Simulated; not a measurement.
# Bands by layer and vacuum level of monolayer T-GeI2

Aim: the bands that angle-resolved photoemission would see on monolayer T-GeI2, and the vacuum level.

Program: an electronic-structure code. Level of theory: DFT, PBEsol, plane-wave PAW, default files, scalar-relativistic, in the first sound run; inputs show where later runs differ. Results are calculated unless marked as measured.

Most raw output is cut from this account.

### Step 1. The starting structure

The cell holds 3 atoms: 2 I and 1 Ge. Cell: a = 4.130 Å, b = 4.130 Å, c = 18.395 Å, α = 90.0°, β = 90.0°, γ = 120.0°. It derives from GeI2. How the cell was made: sheets cut from a layered crystal; 1 sheet. Regions: L1, 1 atom (1 I); L2, 1 atom (1 Ge); L3, 1 atom (1 I). Vacuum lies along c.

### Step 2. Relaxation

The cut or typed positions aren't at rest, and spectra shift with geometry, so the relaxation comes first. A dispersion term is on.

Contents of input.yaml:

```yaml
crystal:
  lattice:
    - [4.13, 0.0, 0.0]
    - [-2.065, 3.576684918, 0.0]
    - [0.0, 0.0, 18.395]
  atoms:
    - { symbol: I, position: [0.333333333, 0.666666667, 0.592280511] }
    - { symbol: Ge, position: [0.0, 0.0, 0.5] }
    - { symbol: I, position: [0.666666667, 0.333333333, 0.407719489] }
kpoints:
  mp_grid: { grid: [6, 6, 1] }
scf:
  occupations: { method: fermi_dirac, width: 0.02 }
  n_extra_bands: 8
hamiltonian:
  xc: pbesol
  pseudopotentials: { kind: paw }
  dispersion: d3bj
output:
  forces: true
  write_potential: true
  volumetric_format: []
relax:
  f_tol: 0.03
  max_steps: 45
```

Started as:

```bash
> dft run input.yaml --threads 4 --pin off --max-ram 10240MiB --backend cpu --events-out ev --progress --plain --runs-dir out
```

Elapsed: 3.7 s, on 4 threads of Arm Neoverse V1, shared host; peak memory 0.58 GiB; 12 s of CPU time.

The steps of the relaxation:

```csv
step,energy less that of the first step (eV),largest force component (eV/Å)
1,0.0000,0.2556
2,-0.0088,0.1442
3,-0.0134,0.0086
4,-0.0134,0.0086
```

The run keeps the 12 symmetry operations that it works with, so distortions that break them were not tested.

The atoms that moved most (Å):

```csv
atom,dx,dy,dz,length
I1,0.000,0.000,0.055,0.055
I3,0.000,0.000,-0.055,0.055
```

Final coordinates:

```xyz
3
Lattice="4.1300 0.0000 0.0000 -2.0650 3.5767 0.0000 0.0000 0.0000 18.3950" Properties=species:S:1:pos:R:3
I     0.0000    2.3845   10.9499
Ge    0.0000    0.0000    9.1975
I     2.0650    1.1922    7.4451
```

Numbers from this step:

```
free energy                                                         : -19119.6137 eV
Fermi energy                                                        : -0.1283 eV
symmetry operations                                                 : 12
gap on the k-mesh                                                   : 2.111 eV
ionisation potential, upper face                                    : 5.657 eV
upper vacuum level less the lowest empty level (Kohn–Sham affinity) : 3.546 eV
ionisation potential, lower face                                    : 5.657 eV
```

The relaxation ends 4.5 meV an atom lower, with a largest force component of 0.0086 eV/Å.

### Step 3. Bands by layer

The main run: bands along the zone's path, the projected DOS and the planar potential.

Contents of input.yaml:

```yaml
crystal:
  lattice:
    - [4.1300000002, 0.0, 0.0]
    - [-2.0650000001, 3.5766849178, 0.0]
    - [0.0, 0.0, 18.395]
  atoms:
    - { symbol: I, position: [0.3333333333, 0.6666666667, 0.5952667693] }
    - { symbol: Ge, position: [0.0, 0.0, 0.5] }
    - { symbol: I, position: [0.6666666667, 0.3333333333, 0.4047332307] }
kpoints:
  mp_grid: { grid: [6, 6, 1] }
scf:
  occupations: { method: fermi_dirac, width: 0.02 }
  n_extra_bands: 8
hamiltonian:
  xc: pbesol
  pseudopotentials: { kind: paw }
output:
  forces: true
  write_potential: true
  volumetric_format: []
  efg: { contact_densities: true }
  dos:
    projected: true
    de: 0.05
    e_range: [-30, 12]
    method: { smearing: { sigma: 0.12, scheme: gaussian } }
  eigenstates:
    kpoints:
      - [0.33333333, 0.33333333, 0.0]
      - [0.31666667, 0.31666667, 0.0]
      - [0.3, 0.3, 0.0]
      - [0.28333333, 0.28333333, 0.0]
      - [0.26666667, 0.26666667, 0.0]
      - [0.25, 0.25, 0.0]
      # [... 40 more points ...]
      - [0.36666667, 0.26666667, 0.0]
      - [0.35, 0.3, 0.0]
    e_range: [-8.0, 6.0]
    unfold:
      supercell_matrix: [[1, 0, 0], [0, 1, 0], [0, 0, 1]]
      layers:
        axis: 3
        edges: [0.187283, 0.42855, 0.467382, 0.532618, 0.57145, 0.812717]
```

Wall time 6 s (4 threads); peak memory 0.65 GiB; 21 s of CPU time.

Numbers from this step:

* free energy: -19119.0271 eV
* Fermi energy: -0.1285 eV
* zero of energy: valence-band maximum
* share of occupied states in no projected shell: 0.0035 of the occupied states in the window
* ionisation potential, upper face: 5.616 eV
* upper vacuum level less the lowest empty level (Kohn–Sham affinity): 3.547 eV
* ionisation potential, lower face: 5.616 eV
* gap on the path: 2.069 eV

A(k,E), total over k along the path and E. Zero: valence-band maximum.

Values in eV⁻¹, 12 rows by 16 columns, each cell a mean:
```
2.50 2.04 2.00 1.65 0.80 0.15 0.10 0.11 0.42 1.30 1.78 1.89 1.92 1.91 2.28 2.55
0.55 1.01 1.10 1.45 2.32 2.57 2.05 2.22 2.43 1.78 1.35 1.23 1.20 1.20 0.79 0.51
0.04 0.05 0.07 0.08 0.14 0.50 1.11 0.91 0.41 0.15 0.09 0.08 0.08 0.06 0.05 0.04
0.04 0.04 0.05 0.06 0.07 0.08 0.09 0.09 0.08 0.06 0.04 0.04 0.04 0.04 0.04 0.04
0.20 0.39 0.84 0.98 1.04 0.98 0.32 0.72 1.04 0.68 0.12 0.07 0.06 0.07 0.15 0.19
0.94 0.81 0.44 0.40 1.09 2.05 3.65 2.50 1.22 1.42 1.93 1.68 1.51 1.16 1.01 0.95
2.00 1.90 1.90 2.45 2.21 2.84 2.18 2.95 3.06 2.10 1.46 1.51 1.74 1.93 1.97 1.98
0.22 0.89 1.20 1.30 1.96 0.46 0.17 0.22 1.11 1.44 1.83 2.01 2.02 1.82 0.74 0.21
2.87 2.15 1.94 1.30 0.12 0.05 0.04 0.04 0.08 0.77 0.95 0.31 0.21 0.44 1.75 2.82
0.23 0.28 0.13 0.05 0.03 0.03 0.02 0.02 0.03 0.04 0.22 0.90 1.02 0.98 0.78 0.26
0.03 0.03 0.03 0.02 0.02 0.02 0.02 0.02 0.02 0.02 0.02 0.03 0.04 0.04 0.04 0.03
0.02 0.02 0.01 0.01 0.02 0.12 0.15 0.14 0.06 0.01 0.01 0.01 0.02 0.02 0.02 0.02
```
Columns: k along the path (Å⁻¹) from 0 to 2.40; rows upwards: E (eV) from -6.63 to 4.19.

A(k,E), top over k along the path and E. Zero: valence-band maximum.

Values in eV⁻¹, 12 rows by 16 columns, each cell a mean:
```
0.54 0.43 0.42 0.34 0.16 0.03 0.02 0.02 0.08 0.27 0.38 0.42 0.43 0.42 0.50 0.55
0.11 0.21 0.21 0.26 0.40 0.42 0.30 0.34 0.41 0.31 0.26 0.26 0.26 0.26 0.16 0.10
0.01 0.01 0.02 0.02 0.03 0.09 0.19 0.16 0.07 0.03 0.02 0.02 0.02 0.01 0.01 0.01
0.01 0.01 0.01 0.02 0.02 0.02 0.02 0.02 0.02 0.02 0.01 0.01 0.01 0.01 0.01 0.01
0.07 0.13 0.28 0.30 0.31 0.27 0.08 0.19 0.30 0.20 0.04 0.02 0.02 0.02 0.05 0.07
0.34 0.28 0.14 0.13 0.37 0.68 1.12 0.80 0.43 0.49 0.64 0.54 0.48 0.36 0.34 0.34
0.66 0.64 0.65 0.81 0.69 0.82 0.64 0.86 0.91 0.60 0.44 0.49 0.59 0.67 0.67 0.66
0.07 0.26 0.35 0.35 0.52 0.12 0.05 0.06 0.29 0.42 0.52 0.54 0.53 0.48 0.21 0.06
0.77 0.56 0.49 0.34 0.03 0.01 0.01 0.01 0.02 0.20 0.25 0.09 0.06 0.11 0.46 0.75
0.06 0.08 0.04 0.01 0.01 0.01 0.01 0.01 0.01 0.01 0.06 0.24 0.27 0.26 0.21 0.07
0.01 0.01 0.01 0.01 0.00 0.01 0.01 0.01 0.00 0.00 0.01 0.01 0.01 0.01 0.01 0.01
0.00 0.00 0.00 0.00 0.00 0.02 0.03 0.02 0.01 0.00 0.00 0.00 0.00 0.00 0.00 0.00
```
Columns: k along the path (Å⁻¹) from 0 to 2.40; rows upwards: E (eV) from -6.63 to 4.19.

A(k,E), middle over k along the path and E. Zero: valence-band maximum.

Ten even steps from '_' (0.00 eV⁻¹) to '@' (1.29 eV⁻¹), each cell a mean:
```
::::====--..________________________..................::::::
@@%%==--==****==--..____________--++##%%@@@@@@@@@@@@@@%%@@@@
..::==++++++**%%##****==--==##@@**++------::::::::::::::....
____________....--**%%@@@@@@##++==--::..____________________
______________________..::..________________________________
____________________________________________________________
____________________________________________________________
____________________________________________________________
________......::::::..______..::::..________________________
..........____________::::::______..::..____________........
________________......::==--..________..::::::::::..________
....................::--..------::..........................
......____........----......::::----::..________________....
________....__..--::__________........::::------::__________
____......::====________________..::____..::::::--====::____
====----==--..______________________::..____________..--====
----::::..____________________________..::..______....::----
____________________________________________........________
____________________________________________________________
____________________________________________________________
____________________________________________________________
____________________________________________________________
```
Columns: k along the path (Å⁻¹) from 0 to 2.40; rows upwards: E (eV) from -6.63 to 4.19.

Peaks of A(k,E) at the labelled points: for each region the eleven nearest the zero at most, each over 6 % of that point's highest, and the highest may be left out; weight and spread sum the levels within three half widths or 0.3 eV, so near peaks share levels. Peaks of the spectral function, the first 40 of 57 rows:

```csv
point,weight on,E (eV),A (1/eV),weight near the peak,rms spread of levels (eV)
K,total,-3.69,8.32,3,0.114
K,total,-3.47,4.749,3,0.114
K,total,-1.69,7.975,2,0
K,total,-0.45,4.023,1,0
K,total,3.47,8.004,2,0
K,total,4.07,4.12,1,0
K,top,-3.69,2.075,0.803,0.118
K,top,-3.45,1.425,0.803,0.118
K,top,-1.69,2.633,0.66,0
K,top,-0.45,1.466,0.365,0
K,top,3.47,1.631,0.407,0
K,top,4.07,0.959,0.234,0
K,middle,-3.69,1.929,0.541,0.075
K,middle,-1.69,0.782,0.195,0
K,middle,-0.45,0.598,0.149,0
K,middle,3.47,3.181,0.8,0
K,middle,4.07,0.623,0.142,0
Γ,total,-1.93,4.117,1,0
Γ,total,-1.15,8.712,4,0.126
Γ,total,-0.91,8.902,4,0.126
Γ,total,-0.55,4.461,1,0
Γ,total,2.11,4.142,1,0
Γ,total,2.71,7.942,2,0
Γ,top,-1.93,1.215,0.295,0
Γ,top,-1.15,2.629,1.294,0.125
Γ,top,-0.91,3.041,1.294,0.125
Γ,top,-0.55,1.012,0.213,0
Γ,top,2.11,0.72,0.174,0
Γ,top,2.71,1.134,0.284,0
Γ,middle,-1.93,0.41,0.098,0
Γ,middle,-1.17,1.177,0.407,0.116
Γ,middle,-0.91,0.641,0.407,0.116
Γ,middle,-0.55,0.905,0.219,0
Γ,middle,2.11,0.756,0.173,0
Γ,middle,2.71,3.704,0.94,0
M,total,-4.29,4.009,1,0
M,total,-2.81,4.27,1,0
M,total,-2.49,4.276,1,0
M,total,-1.71,4.161,1,0
M,total,-1.17,5.899,2,0.049
```

The DOS has structure finer than the step of the table below, so its rows give means over 1 eV, whole bins alone (the curve runs from -26.1 to 6.90 eV). Peaks (eV: height): total -24.2: 43.8, -12.0: 7.39, -1.7: 7.99, 3.6: 8.65; I 5p -3.2: 3.21, -2.8: 3.63, -1.7: 7.41, 3.6: 2.74; I 5s -12.0: 6.88; Ge 4s -7.6: 2.53, -7.3: 1.38, -0.5: 0.694, 0.0: 0.508; Ge 4p -4.0: 1.04, -3.2: 1.36, -2.8: 1.17, 3.6: 4.95.

Table of DOS by E, zero at the valence-band maximum; means over each step; values in states/eV/cell:

```csv
E (eV),total,I 5p,I 5s,Ge 4s,Ge 4p,Ge 3d
-25,0.00635,0,0,0,0,0.00635
-24,9.99,0.00163,8.3e-4,2.8e-6,7.5e-5,9.99
-23,0,0,0,0,0,0
-22,0,0,0,0,0,0
-21,0,0,0,0,0,0
-20,0,0,0,0,0,0
-19,0,0,0,0,0,0
-18,0,0,0,0,0,0
-17,0,0,0,0,0,0
-16,0,0,0,0,0,0
-15,0,0,0,0,0,0
-14,0,0,0,0,0,0
-13,0.740,0.0166,0.595,0.0892,0.0391,0
-12,3.26,0.0155,2.97,0.0527,0.219,8.4e-4
-11,0,0,0,0,0,0
-10,0,0,0,0,0,0
-9,0,0,0,0,0,0
-8,0.891,0.201,0.0326,0.654,7.0e-5,0
-7,1.11,0.246,0.144,0.716,1.9e-4,0
-6,0,0,0,6.4e-6,0,0
-5,0.00251,0.00156,3.9e-5,0,8.9e-4,0
-4,1.42,0.919,0.0248,7.9e-4,0.465,6.9e-5
-3,2.91,2.06,0.0451,0.0229,0.756,1.8e-4
-2,3.73,3.27,0.0196,0.0305,0.383,7.4e-4
-1,2.74,2.49,0.00271,0.172,0.0532,6.2e-4
0,1.19,0.930,0.00101,0.244,0.00819,4.8e-5
1,0,0,0,0,0,0
2,0.226,0.0330,0.0158,2.6e-4,0.167,0
3,3.31,0.871,0.0833,0.00234,2.15,0
4,2.46,0.792,0.0519,5.5e-4,1.39,0
5,1.09,0.0113,3.2e-4,8.1e-4,0.00675,0
6,2.42,0.0116,8.3e-4,3.2e-4,0.0202,0
```

Simulated valence spectra by photon energy, shown to 13 eV, since a deeper line would dwarf them at some energies; the 100 % can be that line's tail at the edge; this run's widths, added to any smearing of the DOS itself: Gaussian 0.1 eV, Lorentzian 0.1 eV plus 0.08 an eV of depth. Intensity against binding energy, zero at the valence-band maximum; values in % of the maximum within 13 eV:

```csv
binding energy (eV),21.2 eV,100 eV,900 eV,1486.7 eV,8047.8 eV
-1.0,1.18,2.38,1.86,1.62,1.58
-0.5,2.34,3.44,3.22,2.98,3.03
0.0,29.8,29.9,36.8,36.8,40.1
0.5,41.9,40.2,50.6,50.7,55.0
1.0,49.7,34.8,51.2,51.2,52.2
1.5,84.3,54.1,83.9,84.0,84.2
2.0,57.0,38.9,58.8,58.3,57.5
2.5,37.0,26.8,39.8,38.8,37.1
3.0,43.1,32.0,47.1,45.8,43.8
3.5,25.4,20.0,28.4,27.4,25.9
4.0,24.7,19.8,28.0,26.9,25.1
4.5,7.46,8.31,9.48,8.87,8.50
5.0,2.60,5.48,4.48,4.02,4.16
5.5,1.60,5.62,3.89,3.44,3.89
6.0,1.42,7.20,4.74,4.28,5.32
6.5,2.15,13.1,8.95,8.49,11.4
7.0,4.67,29.7,21.2,20.7,28.8
7.5,5.81,36.6,26.7,26.3,36.1
8.0,3.00,20.6,14.4,13.8,18.8
8.5,1.12,10.8,6.53,5.93,8.01
9.0,0.609,9.09,4.89,4.25,5.86
9.5,0.407,9.60,4.86,4.17,6.02
10.0,0.302,11.6,5.75,5.02,7.68
10.5,0.238,16.1,7.97,7.19,11.7
11.0,-,26.7,13.4,12.6,21.6
11.5,-,55.6,28.5,27.6,49.2
12.0,-,98.5,51.0,50.1,90.3
12.5,-,78.8,40.9,39.9,70.9
```

Maxima picked by a test of local sharpness, so broad peaks and shoulders can be missing; peaks within 0.45 eV of a curve's cut are left out. Valence peaks, by row:

```csv
photon energy (eV),binding energy (eV),height (% of the maximum within 13 eV),main shell,its share (%)
21.2,7.476,5.821,I 5p,99.3
21.2,3.876,26.07,I 5p,87.25
21.2,2.776,48.27,I 5p,90.89
21.2,1.676,100,I 5p,98.05
21.2,0.4763,42.53,I 5p,99.37
21.2,0.02626,31.84,I 5p,99.52
100,24.18,752.8,Ge 3d,99.96
100,12.08,100,I 5s,92.14
100,7.476,36.69,Ge 4s,65.87
100,3.876,20.76,I 5p,64.82
100,2.776,35.1,I 5p,73.95
100,1.676,64.45,I 5p,89.99
100,0.4763,40.9,I 5p,61.12
100,0.02626,31.8,I 5p,58.96
900,24.18,262,Ge 3d,99.93
900,12.08,51.83,I 5s,90.98
900,7.476,26.79,Ge 4s,63.36
900,3.876,29.45,I 5p,74.28
900,2.776,52.11,I 5p,80.97
900,1.676,100,I 5p,94.29
900,0.4763,51.49,I 5p,78.93
900,0.02626,39.26,I 5p,77.64
1487,24.18,118.3,Ge 3d,99.85
1487,12.08,50.93,I 5s,93.34
1487,7.476,26.33,Ge 4s,64.51
1487,3.876,28.31,I 5p,78.04
1487,2.776,50.89,I 5p,83.74
1487,1.676,100,I 5p,95.23
1487,0.4763,51.54,I 5p,79.63
1487,0.02626,39.26,I 5p,78.41
8048,24.18,7.318,Ge 3d,96.1
8048,12.08,91.7,I 5s,97.42
8048,7.476,36.22,Ge 4s,67.49
8048,3.876,26.54,I 5p,83.97
8048,2.776,48.88,I 5p,87.94
8048,1.676,100,I 5p,96.06
8048,0.4763,55.93,I 5p,74.02
8048,0.02626,42.82,I 5p,72.52
```

From the valence-band maximum. Table of planar mean, electrostatic potential by z:

```csv
z (Å),"planar mean, electrostatic potential (eV)"
0,5.62
1,5.62
2,5.62
3,5.62
4,5.61
5,5.58
6,4.88
7,-0.855
8,-1.91
9,-3.87
10,-1.43
11,-0.696
12,3.13
13,5.50
14,5.61
15,5.62
16,5.62
17,5.62
18,5.62
```

The intensity has structure finer than the step of the table below, so its rows give means over 2 eV, whole bins alone (the curve runs from -26.1 to 1.40 eV). Peaks (eV: height): Ge K-beta valence -3.0: 100.0; Ge K-beta valence, E along x -3.0: 101; Ge K-beta valence, E along y -3.0: 101; Ge K-beta valence, E along z -3.0: 98.4; Ge L3-N1 -7.4: 99.9, -0.4: 42.3.

Shapes are the site's partial DOS without matrix elements, which overweights lines from ligand s bands. Intensity against emission energy less the core level's binding energy, zero at the valence-band maximum; means over each step; values in % of the unpolarised maximum:

```csv
emission energy less the core level's binding energy (eV),Ge K-beta valence,"Ge K-beta valence, E along x","Ge K-beta valence, E along y","Ge K-beta valence, E along z",Ge L3-N1
-24,0.625,0.623,0.623,0.629,0.303
-22,0.817,0.814,0.814,0.822,0.401
-20,1.13,1.13,1.13,1.14,0.561
-18,1.74,1.74,1.74,1.74,0.860
-16,3.21,3.23,3.23,3.17,1.60
-14,8.40,8.51,8.51,8.19,5.11
-12,15.6,15.1,15.1,16.4,9.18
-10,8.94,8.64,8.64,9.56,11.5
-8,8.91,8.73,8.73,9.27,67.8
-6,21.9,21.3,21.3,23.1,35.7
-4,75.6,74.9,74.9,77.1,7.78
-2,75.9,76.8,76.8,74.0,13.0
0,23.0,24.2,24.2,20.5,28.0
```

Sums over each group's atoms; left-over states aren't shared out by site. Site centres, by row:

```csv
group,element,shell,occupied states,centre of occupied part (eV),centre up to the window's top (eV)
layer 1,I,5s,1.918,-11.73,-11.16
layer 1,I,5p,5.079,-2.198,-1.38
layer 2,Ge,4s,1.982,-6.174,-6.151
layer 2,Ge,4p,1.925,-4.209,0.7639
layer 2,Ge,3d,10,-24.18,-24.18
layer 3,I,5s,1.918,-11.73,-11.16
layer 3,I,5p,5.079,-2.198,-1.38
```

The spectra weight each projected shell by its atomic cross section (Dirac–Hartree–Slater) and angular factor, for linear light with the analyser at 30° from the polarisation. Broadening, on top of any smearing of the DOS itself: a Gaussian of 0.1 eV and a Lorentzian of 0.1 eV plus 0.08 times the binding energy (full widths), Fermi edge at 77 K. Each atom is damped by exp[−depth/(λ cos θ)], θ = 75° from the normal, λ from the universal curve. Curves are cut 10 eV under the photon energy, above any shell that the free atom's threshold puts out of reach, or at the lower edge of the window: 11 eV at 21.2 eV, 26.1 eV at 100 eV, 26.1 eV at 900 eV, 26.1 eV at 1486.7 eV and 26.1 eV at 8047.8 eV. Dipole terms alone, which is rough above 3 keV; no background, satellites or final-state effects.

(Continued in part 2 of 2.)

[Logs are printed without paths, hosts, clocks, repeated set-up lines and the standing remarks that a program may print on its own settings, such as how far it seeks lower states.]

[Hosts, paths, dates, database ids (printed as entryN), source tags and the programs' standing remarks are cut or masked in the printed files.]

[Maps of the electrostatic potential energy from the program leave out the sawtooth potential of an applied field or a dipole correction, so their vacuum need not be flat; work functions include it.]
